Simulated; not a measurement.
## Pd (Palladium): parallel and opposed starts

A self-consistent run ends on one state, which hangs on the start. Several orders of Pd (Palladium) are therefore started and their energies compared.

Main program and level: unnamed code; PBE; plane-wave spin-polarised DFT, collinear, default PAW files, self-consistent single point.

This is a report of a sequence of runs, with most program output left out.

**1. The starting structure**

It takes space group Fm-3m (No. 225, cubic). The conventional cell has a = 3.893 Å, b = 3.893 Å, c = 3.893 Å, α = 90.00°, β = 90.00°, γ = 90.00°. Nearest to Pd lie 12 Pd at 2.75 Å.

Coordinates:

```cif
data_structure
_symmetry_space_group_name_H-M 'P 1'
_symmetry_Int_Tables_number 1
_cell_length_a 2.7528
_cell_length_b 2.7528
_cell_length_c 2.7528
_cell_angle_alpha 60.000
_cell_angle_beta 60.000
_cell_angle_gamma 60.000
_cell_volume 14.75
loop_
_atom_site_label
_atom_site_type_symbol
_atom_site_fract_x
_atom_site_fract_y
_atom_site_fract_z
_atom_site_occupancy
Pd1 Pd 0.00000 0.00000 0.00000 1
```

**2. Start 1: ferro +**

The first start has every moment pointing the same way.

input.yaml reads:

```yaml
crystal:
  lattice:
    - [0.0, 1.9465, 1.9465]
    - [1.9465, 0.0, 1.9465]
    - [1.9465, 1.9465, 0.0]
  atoms:
    - { symbol: Pd, position: [0.0, 0.0, 0.0], spin: 0.6 }
magnetization:
  spin_polarized: true
kpoints:
  mp_grid: { grid: [20, 20, 20] }
hamiltonian:
  xc: pbe
scf:
  occupations: { method: fermi_dirac, width: 0.1 }
  lower_state_search: "off"
checkpoint:
  write: ground.run
  compress: false
  write_wavefunctions: false
  write_every: 100000
```

On the command line:

```sh
$ dft run input.yaml --threads 2 --pin off --max-ram 5120MiB --backend cpu --events-out ev --progress --plain --runs-dir out
```

It took 4.5 s on 2 threads of Arm Neoverse V2, shared host; peak memory 0.31 GiB.

The site moment vanishes on all atoms.

The run ends non-magnetic by the rule used here (no moment over 0.15 μB; the largest is 0.000).

**3. Start 2: antiferro q=(0,0,1/2) +−**

Wavevectors q are in fractions of the reciprocal vectors of the first cell as typed.

Now an order with opposed moments, at the same cutoff and smearing.

The cell is doubled to 2 atoms to hold this order.

input.yaml, the sections that differ from step 2:

```yaml
crystal:
  lattice:
    - [0.0, 1.9465, 1.9465]
    - [1.9465, 0.0, 1.9465]
    - [3.893, 3.893, 0.0]
  atoms:
    - { symbol: Pd, position: [0.0, 0.0, 0.0], spin: 0.6 }
    - { symbol: Pd, position: [0.0, 0.0, 0.5], spin: -0.6 }
kpoints:
  mp_grid: { grid: [20, 20, 10] }
# magnetization, hamiltonian, scf, checkpoint: as in step 2
```

Elapsed: 8.6 s, on 2 threads; peak memory 0.53 GiB; 17 s of CPU time.

The site moment vanishes on all atoms.

The run ends non-magnetic by the rule used here (no moment over 0.15 μB; the largest is 0.000).

**4. Run 3 (antiferro q=(0,1/2,1/2) +−)**

A self-consistent run from these starting moments shows which magnetic state they lead to.

The cell is doubled to 2 atoms to hold this order.

This run holds the same structure in another cell (b 2.753 → 5.506 Å, c 5.506 → 4.768 Å, α 60.0 → 30.0°, β 60.0 → 54.7°).

input.yaml, the sections that differ from step 3:

```yaml
crystal:
  lattice:
    - [0.0, 1.9465, 1.9465]
    - [3.893, 0.0, 3.893]
    - [3.893, 1.9465, 1.9465]
  atoms:
    - { symbol: Pd, position: [0.0, 0.0, 0.0], spin: 0.6 }
    - { symbol: Pd, position: [0.0, 0.5, 0.0], spin: -0.6 }
kpoints:
  mp_grid: { grid: [20, 10, 20] }
# magnetization, hamiltonian, scf, checkpoint: as in step 3
```

It took 8.4 s on 2 threads; peak memory 0.51 GiB; 16 s of CPU time.

The site moment vanishes on all atoms.

The run ends non-magnetic by the rule used here (no moment over 0.15 μB; the largest is 0.000).

**5. Outcome**

| Property | Result |
| --- | --- |
| lowest state found | non-magnetic |
| starts that kept a moment | 0 of 3 |

In words: None of the 3 starts keeps a moment, so these runs find no magnetism at this level; orders in larger cells may still exist. The runs' energies spread over under 0.001 meV an atom.

To bear in mind: Only free energies at a smearing of 0.1 eV are compared; with states at the Fermi level the differences shift at zero width. Only 1 distinct end states were reached, which is no proof of the ground state: further patterns and wavevectors are not in the ranking. The cell is a database entry; whether it is the phase that this substance takes at low temperature was not checked, so the results belong to this structure alone. The program's own search for lower states was off in the run that this rests on.

[Logs and program files are shortened in this print: banners, set-up blocks, solver, clock and traceback lines can be left out without a mark of their own.]

[Logs are printed without paths, hosts, clocks, repeated set-up lines and the standing remarks that a program may print on its own settings, such as how far it seeks lower states.]

[Hosts, paths, dates, database ids (printed as entryN), source tags and the programs' standing remarks are cut or masked in the printed files.]

[Where a cell is said to come from a database of computed structures, the database is the Materials Project.]
